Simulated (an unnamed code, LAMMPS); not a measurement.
**How settings change the result for 33Li2O-67Al2O3 (mol %) with crystalline order left by the classical run (65 atoms)**

Aim: see how far forces, energy, pressure and gap of 33Li2O-67Al2O3 (mol %) with crystalline order left by the classical run (65 atoms) move when the settings change, and what each change costs. A setting counts as converged where the r.m.s. difference of forces stays under 1 % of the r.m.s. force.

Calculated with the unnamed code; Kohn-Sham DFT, PBE, PAW (set soft_2), plane waves.

## (1) The starting structure

The cell holds 65 atoms: 10 Li, 20 Al and 35 O. Cell: a = 8.274 Å, b = 8.274 Å, c = 8.274 Å, α = 90.0°, β = 90.0°, γ = 90.0°. 65 atoms (10 Li, 20 Al, 35 O) placed at random at 2.94 g/cm³, melted at 4000 K for 10 ps at fixed volume with the Morse and Coulomb pair potential with partial charges (Pedone, Malavasi, Menziani, Cormack and Segre, J. Phys. Chem. B 110, 11780 (2006)). Quenched from 4000 K to 300 K at 50 K/ps and fixed volume, held 10 ps at zero pressure.

What the set-up can't give: The quench rate of 50 K/ps is many orders above laboratory rates, so the cell is likely richer in defects and strain than a real sample. The starting topology of bonds comes from the classical model, and needn't be the one that DFT or experiment would give. Sampling is at Γ alone, for a cell whose shortest periodic width is 8 Å.

## (2) Making the structure

A classical potential makes the cell.

This step: classical MD, Morse and Coulomb pair potential with partial charges (Pedone, Malavasi, Menziani, Cormack and Segre, J. Phys. Chem. B 110, 11780 (2006)) (LAMMPS 22 Jul 2025 - Update 4).

in.lmp reads:

```
# melt-quench of Li10Al20O35
units metal
atom_style charge
boundary p p p
region box block 0 8.7067 0 8.7067 0 8.7067
create_box 3 box
mass 1 6.9400   # Li
mass 2 26.9815   # Al
mass 3 15.9990   # O
create_atoms 1 random 10 621927 NULL overlap 1.5 maxtry 2000
create_atoms 2 random 20 621934 NULL overlap 1.5 maxtry 2000
create_atoms 3 random 35 621941 NULL overlap 1.5 maxtry 2000
pair_style hybrid/overlay pedone 5.5 coul/long 8.0
pair_coeff * * coul/long
pair_coeff 1 3 pedone 0.001114 3.429506 2.681360 1   # Li-O
pair_coeff 2 3 pedone 0.361581 1.900442 2.164818 0.9   # Al-O
pair_coeff 3 3 pedone 0.042395 1.379316 3.618701 22   # O-O
set type 1 charge 0.6
set type 2 charge 1.8
set type 3 charge -1.2
kspace_style pppm 1.0e-4
neigh_modify delay 0 every 1 check yes
thermo_style custom step time temp pe press density
thermo_modify norm yes
timestep 0.002
thermo 100
min_style cg
minimize 1e-4 1e-4 200 2000
reset_timestep 0
velocity all create 4000 621928 mom yes dist gaussian
fix lim all nve/limit 0.05
fix lan all langevin 4000 4000 0.2 621929 zero yes
thermo 500
run 1000 post no
# [... 7 lines left out ...]
fix md all nvt temp 4000 300 0.2
run 37000 post no
unfix md
thermo 1666
fix md all npt temp 300 300 0.2 iso 0 0 2
run 5000 post no
unfix md
write_dump all custom glass.dump id type xs ys zs modify sort id
```

Run with:

```bash
lmp -in in.lmp -log none -nocite
```

Numbers of over 12 decimals in the logs are rounded to 6 here.

What it wrote:

```text
LAMMPS (22 Jul 2025 - Update 4)
Created orthogonal box = (0 0 0) to (8.7067 8.7067 8.7067)
Created 10 atoms
Created 20 atoms
Created 35 atoms
PPPM initialization ...
  G vector (1/distance) = 0.37639034
  grid = 9 9 9
  estimated relative force accuracy = 6.573882e-05
   Step          Time           Temp          PotEng         Press         Density
         0   0              0             -3.6839052      629624.07      2.9410403
        92   0.184          0             -11.300431     -36076.097      2.9410403
92 steps with 65 atoms
Minimization stats:
  Stopping criterion = energy tolerance
  Energy initial, next-to-last, final =
     -3.68390517669263   -11.299539418008  -11.3004307061122
  Force two-norm initial, final = 181.4498 1.2392691
  Iterations, force evaluations = 92 138
   Step          Time           Temp          PotEng         Press         Density
         0   0              4000          -11.300431      17474.333      2.9410403
       500   1              1902.6493     -11.095529     -21788.753      2.9410403
      1000   2              1688.263      -11.174419     -66655.492      2.9410403
1000 steps with 65 atoms
   Step          Time           Temp          PotEng         Press         Density
      1000   2              1688.263      -11.174419     -66655.492      2.9410403
      1666   3.332          4542.2131     -10.734893      64885.058      2.9410403
      2499   4.998          3412.8192     -10.770581      125700.89      2.9410403
      3332   6.664          4099.7717     -10.772672      69695.579      2.9410403
      4165   8.33           4242.4932     -10.696034      111645.25      2.9410403
      4998   9.996          4294.7917     -10.877649      20788.976      2.9410403
      5831   11.662         4585.0841     -10.859098      96957.278      2.9410403
[... 1 line left out ...]
5000 steps with 65 atoms
   Step          Time           Temp          PotEng         Press         Density
[... 12 lines left out ...]
37000 steps with 65 atoms
   Step          Time           Temp          PotEng         Press         Density
[... 1 line left out ...]
     43316   86.632         294.57399     -11.476792      44653.27       3.4946073
     44982   89.964         330.16955     -11.4862       -1408.9522      3.4076297
     46648   93.296         335.8752      -11.48469      -5333.6418      3.4073832
     48000   96             306.45734     -11.482078      1785.45        3.4266844
5000 steps with 65 atoms
```

## (3) Plane-wave single point

This run is the reference for what follows, at a cutoff of 420 eV.

input.yaml reads:

```yaml
crystal:
  lattice:
    - [8.27426, 0.0, 0.0]
    - [0.0, 8.27426, 0.0]
    - [0.0, 0.0, 8.27426]
  atoms:
    - { symbol: Li, position: [0.03947, 0.51026, 0.80814] }
    - { symbol: Li, position: [0.81433, 0.65594, 0.69163] }
    - { symbol: Li, position: [0.06877, 0.81274, 0.19299] }
    - { symbol: Li, position: [0.35028, 0.67826, 0.36123] }
    - { symbol: Li, position: [0.84041, 0.99403, 0.0513] }
    - { symbol: Li, position: [0.34494, 0.99562, 0.38388] }
    - { symbol: Li, position: [0.82433, 0.05719, 0.36738] }
    - { symbol: Li, position: [0.56623, 0.49938, 0.86706] }
    - { symbol: Li, position: [0.34388, 0.9822, 0.05625] }
    - { symbol: Li, position: [0.46006, 0.99174, 0.57934] }
    - { symbol: Al, position: [0.81589, 0.98957, 0.69374] }
    - { symbol: Al, position: [0.08825, 0.80704, 0.52075] }
    - { symbol: Al, position: [0.83652, 0.32671, 0.03677] }
    - { symbol: Al, position: [0.09721, 0.82787, 0.87624] }
    - { symbol: Al, position: [0.32112, 0.33302, 0.36478] }
    - { symbol: Al, position: [0.58486, 0.51504, 0.52786] }
    - { symbol: Al, position: [0.5647, 0.83518, 0.88148] }
    - { symbol: Al, position: [0.08062, 0.14929, 0.20055] }
    - { symbol: Al, position: [0.71301, 0.82333, 0.36918] }
    - { symbol: Al, position: [0.55642, 0.16649, 0.8662] }
    - { symbol: Al, position: [0.11105, 0.16152, 0.86451] }
    - { symbol: Al, position: [0.83175, 0.66985, 0.0343] }
    - { symbol: Al, position: [0.95151, 0.48847, 0.36133] }
    - { symbol: Al, position: [0.57307, 0.15676, 0.21242] }
    - { symbol: Al, position: [0.33566, 0.66368, 0.69794] }
    - { symbol: Al, position: [0.33434, 0.33567, 0.69534] }
    - { symbol: Al, position: [0.56488, 0.51895, 0.19027] }
    - { symbol: Al, position: [0.8184, 0.33004, 0.69076] }
    - { symbol: Al, position: [0.09376, 0.15257, 0.54047] }
    - { symbol: Al, position: [0.21308, 0.49105, 0.03597] }
    - { symbol: O, position: [0.55338, 0.34258, 0.35087] }
    - { symbol: O, position: [0.81929, 0.47532, 0.52834] }
    - { symbol: O, position: [0.57366, 0.02575, 0.04055] }
    - { symbol: O, position: [0.34439, 0.50684, 0.19513] }
    - { symbol: O, position: [0.85336, 0.18855, 0.18891] }
    - { symbol: O, position: [0.60835, 0.99101, 0.74325] }
    - { symbol: O, position: [0.60716, 0.32892, 0.04918] }
    - { symbol: O, position: [0.8342, 0.82591, 0.20408] }
    - { symbol: O, position: [0.08571, 0.00046, 0.0232] }
    - { symbol: O, position: [0.09238, 0.32547, 0.36382] }
    - { symbol: O, position: [0.31033, 0.18429, 0.53574] }
    - { symbol: O, position: [0.56029, 0.67144, 0.70942] }
    - { symbol: O, position: [0.83343, 0.82256, 0.86471] }
    - { symbol: O, position: [0.58162, 0.00029, 0.36063] }
    - { symbol: O, position: [0.33031, 0.81742, 0.87148] }
    - { symbol: O, position: [0.07006, 0.65485, 0.02679] }
    - { symbol: O, position: [0.83962, 0.84573, 0.54081] }
    - { symbol: O, position: [0.35522, 0.49001, 0.54352] }
    - { symbol: O, position: [0.10281, 0.69332, 0.70524] }
    - { symbol: O, position: [0.59662, 0.64515, 0.36863] }
    - { symbol: O, position: [0.83305, 0.48025, 0.8652] }
    - { symbol: O, position: [0.8273, 0.50514, 0.18689] }
    - { symbol: O, position: [0.06727, 0.65933, 0.37308] }
    - { symbol: O, position: [0.07273, 0.0127, 0.71747] }
    - { symbol: O, position: [0.33924, 0.18597, 0.84999] }
    - { symbol: O, position: [0.08336, 0.00629, 0.37762] }
    - { symbol: O, position: [0.32589, 0.49697, 0.85054] }
    - { symbol: O, position: [0.58315, 0.33063, 0.69562] }
    - { symbol: O, position: [0.60515, 0.66909, 0.03623] }
    - { symbol: O, position: [0.82203, 0.17218, 0.86542] }
    - { symbol: O, position: [0.32521, 0.16823, 0.20552] }
    - { symbol: O, position: [0.8668, 0.16644, 0.56355] }
    - { symbol: O, position: [0.3123, 0.8165, 0.53436] }
    - { symbol: O, position: [0.08902, 0.31887, 0.02554] }
    - { symbol: O, position: [0.08877, 0.31635, 0.70278] }
kpoints:
  mp_grid: { grid: [1, 1, 1] }
hamiltonian:
  xc: pbe
scf:
  occupations: { method: gaussian, width: 0.025 }
output:
  forces: true
  stress: true
  populations: true
  dos:
    method: { smearing: { sigma: 0.08 } }
    de: 0.1
    projected: { site_lists: { Al: [Al], Li: [Li], O: [O] } }
  eigenvalues: true
  write_density: true
  write_potential: true
  volumetric_format: npy
```

Run with:

```bash
dft run input.yaml --threads 4 --pin off --max-ram 8192MiB --backend cpu --events-out ev --progress --plain --runs-dir out
```

What it wrote:

```text
Engine: dft, aarch64-unknown-linux-gnu
Pseudopotentials: kind: paw
Pseudopotential: Li, paw, valence charge 3, recommended cutoff 420 eV (normal), Li.paw
Pseudopotential: Al, paw, valence charge 3, recommended cutoff 420 eV (normal), Al.paw
Pseudopotential: O, paw, valence charge 6, recommended cutoff 420 eV (normal), O.paw
[... 5 lines on functional and potentials left out ...]
Crystal: 65 atoms, lattice volume = 566.484 Å³
Basis set: ecut = 420 eV, 11067 PW (Γ), exchange–correlation on 120×120×120 points (8 copies of the dense FFT grid, shifted against one another)
Bands: 215, of which v1, the nominal top of the filled ones, is band 150 counted from 1 (149 counted from 0)
Symmetry: 1 space group operations
Space group: P1 (ITA 1), of the structure as read, at distance tolerance 8.3e-5 Å
k-points: 1
[... 7 lines on functional and potentials left out ...]
Initial density: superposition of atomic densities (neutral atoms: chi_scale 0, normalization atom), corrected by the library's trained network
Initial wavefunctions: pseudopotential atomic-orbital guess
Functional: x = pbe(κ = 0.804, μ = 0.219515), c = pbe(β = 0.066725)
SCF iter   1: F=—  HF=-32742.760225 eV  |F-HF|=—  |Δ(HF+E_count)|=         —  Δρ=2.89e-3  dr2=5.04e-2  ethr=1.77e-3  ⟨swp⟩=6.0  Hψ=964  notcnv=0  defer=47
preconditioner: auto → Resta (q_TF=auto, 2.454 Å⁻¹)  ε∞=3.4  [insulator: Δε(μ)=4.238 eV  Ē_g=16.741 eV  σ=0.025 eV  W_gap=1.00  n_scr=146 (ndim 8)  ℏωp=26.1 eV  f_vac=0.014  D(μ)=0.00/eV (n_scr^D=0)  ε∞_Penn≈3.4]
SCF iter   2: F=—  HF=-32742.752239 eV  |F-HF|=—  |Δ(HF+E_count)|=   7.99e-3  Δρ=1.37e-3  dr2=9.44e-3  ethr=1.68e-5  ⟨swp⟩=2.0  Hψ=317  notcnv=0  defer=61
SCF iter   3: F=—  HF=-32742.754651 eV  |F-HF|=—  |Δ(HF+E_count)|=   2.41e-3  Δρ=5.55e-4  dr2=2.58e-3  ethr=3.15e-6  ⟨swp⟩=2.0  Hψ=222  notcnv=0  defer=61
SCF iter   4: F=—  HF=-32742.756040 eV  |F-HF|=—  |Δ(HF+E_count)|=   1.39e-3  Δρ=1.75e-4  dr2=2.29e-4  ethr=8.61e-7  ⟨swp⟩=2.0  Hψ=262  notcnv=0  defer=61
SCF iter   5: F=—  HF=-32742.756327 eV  |F-HF|=—  |Δ(HF+E_count)|=   2.87e-4  Δρ=1.54e-4  dr2=1.13e-4  ethr=7.62e-8  ⟨swp⟩=2.0  Hψ=295  notcnv=0  defer=61
SCF iter   6: F=—  HF=-32742.756361 eV  |F-HF|=—  |Δ(HF+E_count)|=   3.43e-5  Δρ=2.85e-5  dr2=6.50e-6  ethr=3.76e-8  ⟨swp⟩=2.0  Hψ=290  notcnv=0  defer=61
SCF iter   7: F=—  HF=-32742.757637 eV  |F-HF|=—  |Δ(HF+E_count)|=   1.28e-3  Δρ=2.52e-5  dr2=2.69e-6  ethr=2.17e-9  ⟨swp⟩=3.0  Hψ=313  notcnv=0  defer=61
SCF iter   8: F=—  HF=-32742.757638 eV  |F-HF|=—  |Δ(HF+E_count)|=   3.71e-7  Δρ=8.37e-6  dr2=2.83e-7  ethr=8.97e-10  ⟨swp⟩=2.0  Hψ=263  notcnv=0  defer=61
SCF iter   9: F=-32742.757638 eV  HF=-32742.757638 eV  |F-HF|=4.35e-9  |Δ(HF+E_count)|=   1.65e-7  Δρ=2.25e-6  dr2=2.29e-8  ethr=3.33e-11  ⟨swp⟩=24.0  Hψ=1924  notcnv=0
SCF 1 converged in 9 iterations: F = -32742.757638 eV  dr2 = 2.29e-8
  greatest PAW one-centre occupation: 1.000 electrons in one spin orbital (limit 2), on the Li atom at site 0 (counted from 0), in its partial waves of l = 0
SCF converged after 9 iterations
Free energy (F): -32742.757638 eV
Harris-Foulkes:  -32742.757638 eV  (|F-HF|=4.35e-9)
Internal energy: -32742.757638 eV  (E = F + TS)
E sigma→0 (E₀):  -32742.757638 eV
Fermi energy:    9.013713 eV
--- Per-component energies (eV) ---
  E_band       = -677.600653
  E_kinetic    = 7034.999554
  E_local      = -13630.254868  (includes V_loc(G=0)·N_el)
  E_nonlocal   = 1537.612335
  E_hartree    = 4982.807569
  E_xc         = -3555.118146
  E_vxc        = -4108.002491  (∫ρ·V_xc dr)
  E_paw        = -15114.821784  (= ΣΔE_a)
  E_vpaw       = -1477.658145  (= ΣTr[D̂ρ^β])
  E_aug_tail   = 0.088577  (compensation charges beyond the density's cutoff)
  E_ewald      = -13998.070873
  E_smearing   = -0.000000  (= −TS)
  E_closure    = -0.000000  (closes the sum)
  Σ components = -32742.757638   (vs F -32742.757638, Δ=0.00e0)
--- Forces (eV/Å), atoms counted from 1 ---
  atom   1  Li     0.53967179    -0.05190968    -0.51990717
  atom   2  Li     0.06143655     0.38427767     0.12371504
  atom   3  Li    -0.71767152    -0.23779597     0.86925622
  atom   4  Li    -0.52396140    -0.45593518     0.31021140
  atom   5  Li    -0.65132844     0.08192010    -0.25952905
  atom   6  Li    -0.61960550     0.40894221    -0.50953860
  atom   7  Li     0.80362372     1.31785614     0.37888477
  atom   8  Li     0.28084850     0.08165016     0.34883778
  atom   9  Li    -0.07795547     0.54504786    -0.65317349
  atom  10  Li     0.22880644     0.13353881     0.64801886
  atom  11  Al     1.34829006     1.21183136     1.60776413
  atom  12  Al    -0.12561667     0.47591908    -0.35638841
  atom  13  Al    -0.83985037     1.59537818    -1.27775796
  atom  14  Al     0.90088481    -0.02703785    -0.48125480
[...]
atom  64  O     -1.24159905    -0.88471143     0.51940910
  atom  65  O      0.26946317     0.06854925     0.23226864
  max |Σ_I F_I| component: 6.43e-5 eV/Å
--- Stress (GPa, compression-positive) ---
        0.236939       1.312114       1.996102
        1.312106      10.325738      -1.245779
        1.996110      -1.245782      11.279744
  P = ⅓ Tr σ = 7.2808 GPa (72.808 kbar)
--- Band table (eV) ---
  k-point 0: bands = ["-36.8346", "-36.8183", "-36.7269", "-36.5928", [... 199 levels ...], "18.7683", "18.8268", "18.8616", "18.9537", "18.9756", "19.0547", "19.1229", "19.1338", "19.1500", "19.2515", "19.3433", "19.4276"]
--- Löwdin populations: 65 sites ---
  site symbol       q [e]
     0     Li      2.1702
     1     Li      2.1787
     2     Li      2.1706
[...]
64      O      6.8508
  spilling = 0.008707 (of n_electrons = 300.000000)
```

It took 12 s on 4 threads of Arm Neoverse N1, shared host; peak memory 0.68 GiB.

Numbers from this run:

```yaml
free_energy: -32742.7576 eV
free_energy_per_atom: -503.7347 eV/atom
scf_cycles: 9
pressure: 7.281 GPa
r_m_s_force_component: 0.8297 eV/Å
longest_force: 3.429 eV/Å
fermi_energy: 9.014 eV
spacing_of_highest_filled_and_lowest_empty_level: 4.283 eV
spilling_of_the_projection: 0.008707
```

The r.m.s. force component of 0.83 eV/Å and the pressure of 7.3 GPa set the scale for the differences below.

(Continued in part 2 of 4.)

[Logs are printed without paths, hosts, clocks, repeated set-up lines and the standing remarks that a program may print on its own settings, such as how far it seeks lower states.]

[Hosts, paths, dates, database ids (printed as entryN), source tags and the programs' standing remarks are cut or masked in the printed files.]
